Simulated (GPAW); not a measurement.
Consider LiMnO2 (C2/m).

```xyz
8
Lattice="5.4407 0.0000 0.0000 0.3527 1.4049 4.8063 0.3527 -1.4049 4.8063" Properties=species:S:1:pos:R:3 pbc="T T T"
Mn    0.0000    0.0000    0.0000
Mn    3.0731    0.0000    4.8063
O     5.1153    0.0000    3.6827
O     2.7476    0.0000    8.4890
O     3.3985    0.0000    1.1235
O     1.0308    0.0000    5.9298
Li    1.5365    0.0000    2.4031
Li    4.6096    0.0000    7.2094
```

Absorber: atom 7, with 4 O at 2.09 Å and 2 O at 2.26 Å (distorted octahedral, site symmetry 2/m). Method: GPAW, LDA + U (Mn 3.9 eV), full core hole (charged cell), 16-atom cell with 5.0 Å between holes, 3×3×3 k points, dipole transitions, Gaussian full width 0.9 eV up to 4 eV, rising linearly to 3.5 eV at 25 eV.

Where do the maxima of the Li K edge fall?

Main maxima up to 24 eV above the zero (height): 0.2 eV (0.18), 2.7 eV (0.48), 5.3 eV (3.59) and 8.4 eV (2.32). A K edge sees empty p states on the absorber. The total-energy difference plus the lowest empty eigenvalue puts the zero at 53.84 eV. The tabulated edge of the element is 54.7 eV. The functional and the charged cell's background leave an error in such absolute values: in the free atom LDA prices this hole 1.0 eV below PBE (computed apart), and PBE is itself good to a few eV.

The Li K spectrum (energy from the lowest empty level; intensity scaled to a mean of 1 over the first 20 eV; polarised curves are means over the symmetry-equivalent atoms):

```tsv
E (eV)	isotropic	ε ∥ x	ε ∥ y	ε ∥ z
-2.00	0.00	0.00	0.00	0.00
-1.25	0.00	0.00	0.00	0.00
-0.50	0.04	0.03	0.04	0.05
0.25	0.18	0.10	0.27	0.17
1.00	0.05	0.02	0.11	0.03
1.75	0.15	0.19	0.09	0.18
2.50	0.46	0.49	0.28	0.62
3.25	0.33	0.29	0.47	0.24
4.00	1.03	1.50	0.48	1.11
4.75	3.16	4.38	2.19	2.92
5.50	3.52	3.51	4.14	2.90
6.25	2.23	1.85	2.55	2.30
7.00	1.47	1.18	1.49	1.75
7.75	1.99	1.71	1.91	2.36
8.50	2.31	1.96	2.24	2.75
9.25	1.83	1.72	1.65	2.12
10.00	1.22	1.43	1.11	1.12
10.75	1.10	1.34	1.30	0.68
11.50	1.08	1.11	1.49	0.66
12.25	0.91	0.68	1.30	0.74
13.00	0.72	0.35	1.02	0.80
13.75	0.58	0.25	0.76	0.73
14.50	0.42	0.24	0.49	0.53
15.25	0.29	0.24	0.28	0.36
16.00	0.23	0.24	0.19	0.27
16.75	0.23	0.25	0.19	0.25
17.50	0.25	0.28	0.22	0.24
18.25	0.27	0.32	0.26	0.23
19.00	0.29	0.35	0.28	0.25
19.75	0.32	0.38	0.30	0.28
20.50	0.36	0.41	0.33	0.34
21.25	0.40	0.44	0.37	0.40
22.00	0.44	0.47	0.41	0.46
22.75	0.47	0.49	0.44	0.49
23.50	0.50	0.52	0.46	0.51
24.25	0.52	0.56	0.48	0.53
25.00	0.56	0.61	0.50	0.56
25.75	0.57	0.62	0.51	0.59
26.50	0.57	0.60	0.50	0.61
27.25	0.54	0.55	0.48	0.59
28.00	0.50	0.52	0.45	0.54
28.75	0.47	0.50	0.44	0.48
29.50	0.45	0.49	0.43	0.43
30.25	0.43	0.49	0.42	0.38
31.00	0.42	0.48	0.41	0.36
31.75	0.40	0.47	0.38	0.34
```

The hole lies in one spin channel, while the script sums the empty states of both and takes the lower zero; where the two channels are split, this blurs and shifts the curve. The spins start antiferromagnetically in a simple order, which needn't be the measured one; gap and edge can depend on it. The holes are only 5.0 Å apart, so the shape is probably not converged with cell size; no larger cell was run here. The mesh is coarse (0.44 Å⁻¹ between points), so small maxima may be mesh ripples. The structure is a computed Materials Project entry and may be a hypothetical form.

Measured cost of the runs behind these results (GPAW, LDA+U, spin-polarised, LiMnO2, cutoff 500 eV), all on 4 MPI ranks of AMD EPYC 9R45 (Zen 5), shared host:

| run | atoms | k-mesh | spectrum's k-mesh | empty bands | core hole | wall time |
| --- | --- | --- | --- | --- | --- | --- |
| SCF | 8 | 3×6×6 | – | – | – | 24 s |
| core-level spectrum | 16 | 3×2×2 | 3×3×3 | 110 | FCH | 57 s |

[Banner, clock and machine lines of the logs are left out without a mark of their own.]

[Logs are printed without paths, hosts, clocks, repeated set-up lines and the standing remarks that a program may print on its own settings, such as how far it seeks lower states.]

[Hosts, paths, dates, database ids (printed as entryN), source tags and the programs' standing remarks are cut or masked in the printed files.]

[Lists of maxima count a maximum above −3 eV only where it reaches 4 % of the highest in the window and stands out from its surroundings by 2 % of it (1.5 % where it reaches 55 %); shoulders and weaker maxima are passed over, and of the rest the first, up to two pre-edge ones and the few strongest are named.]
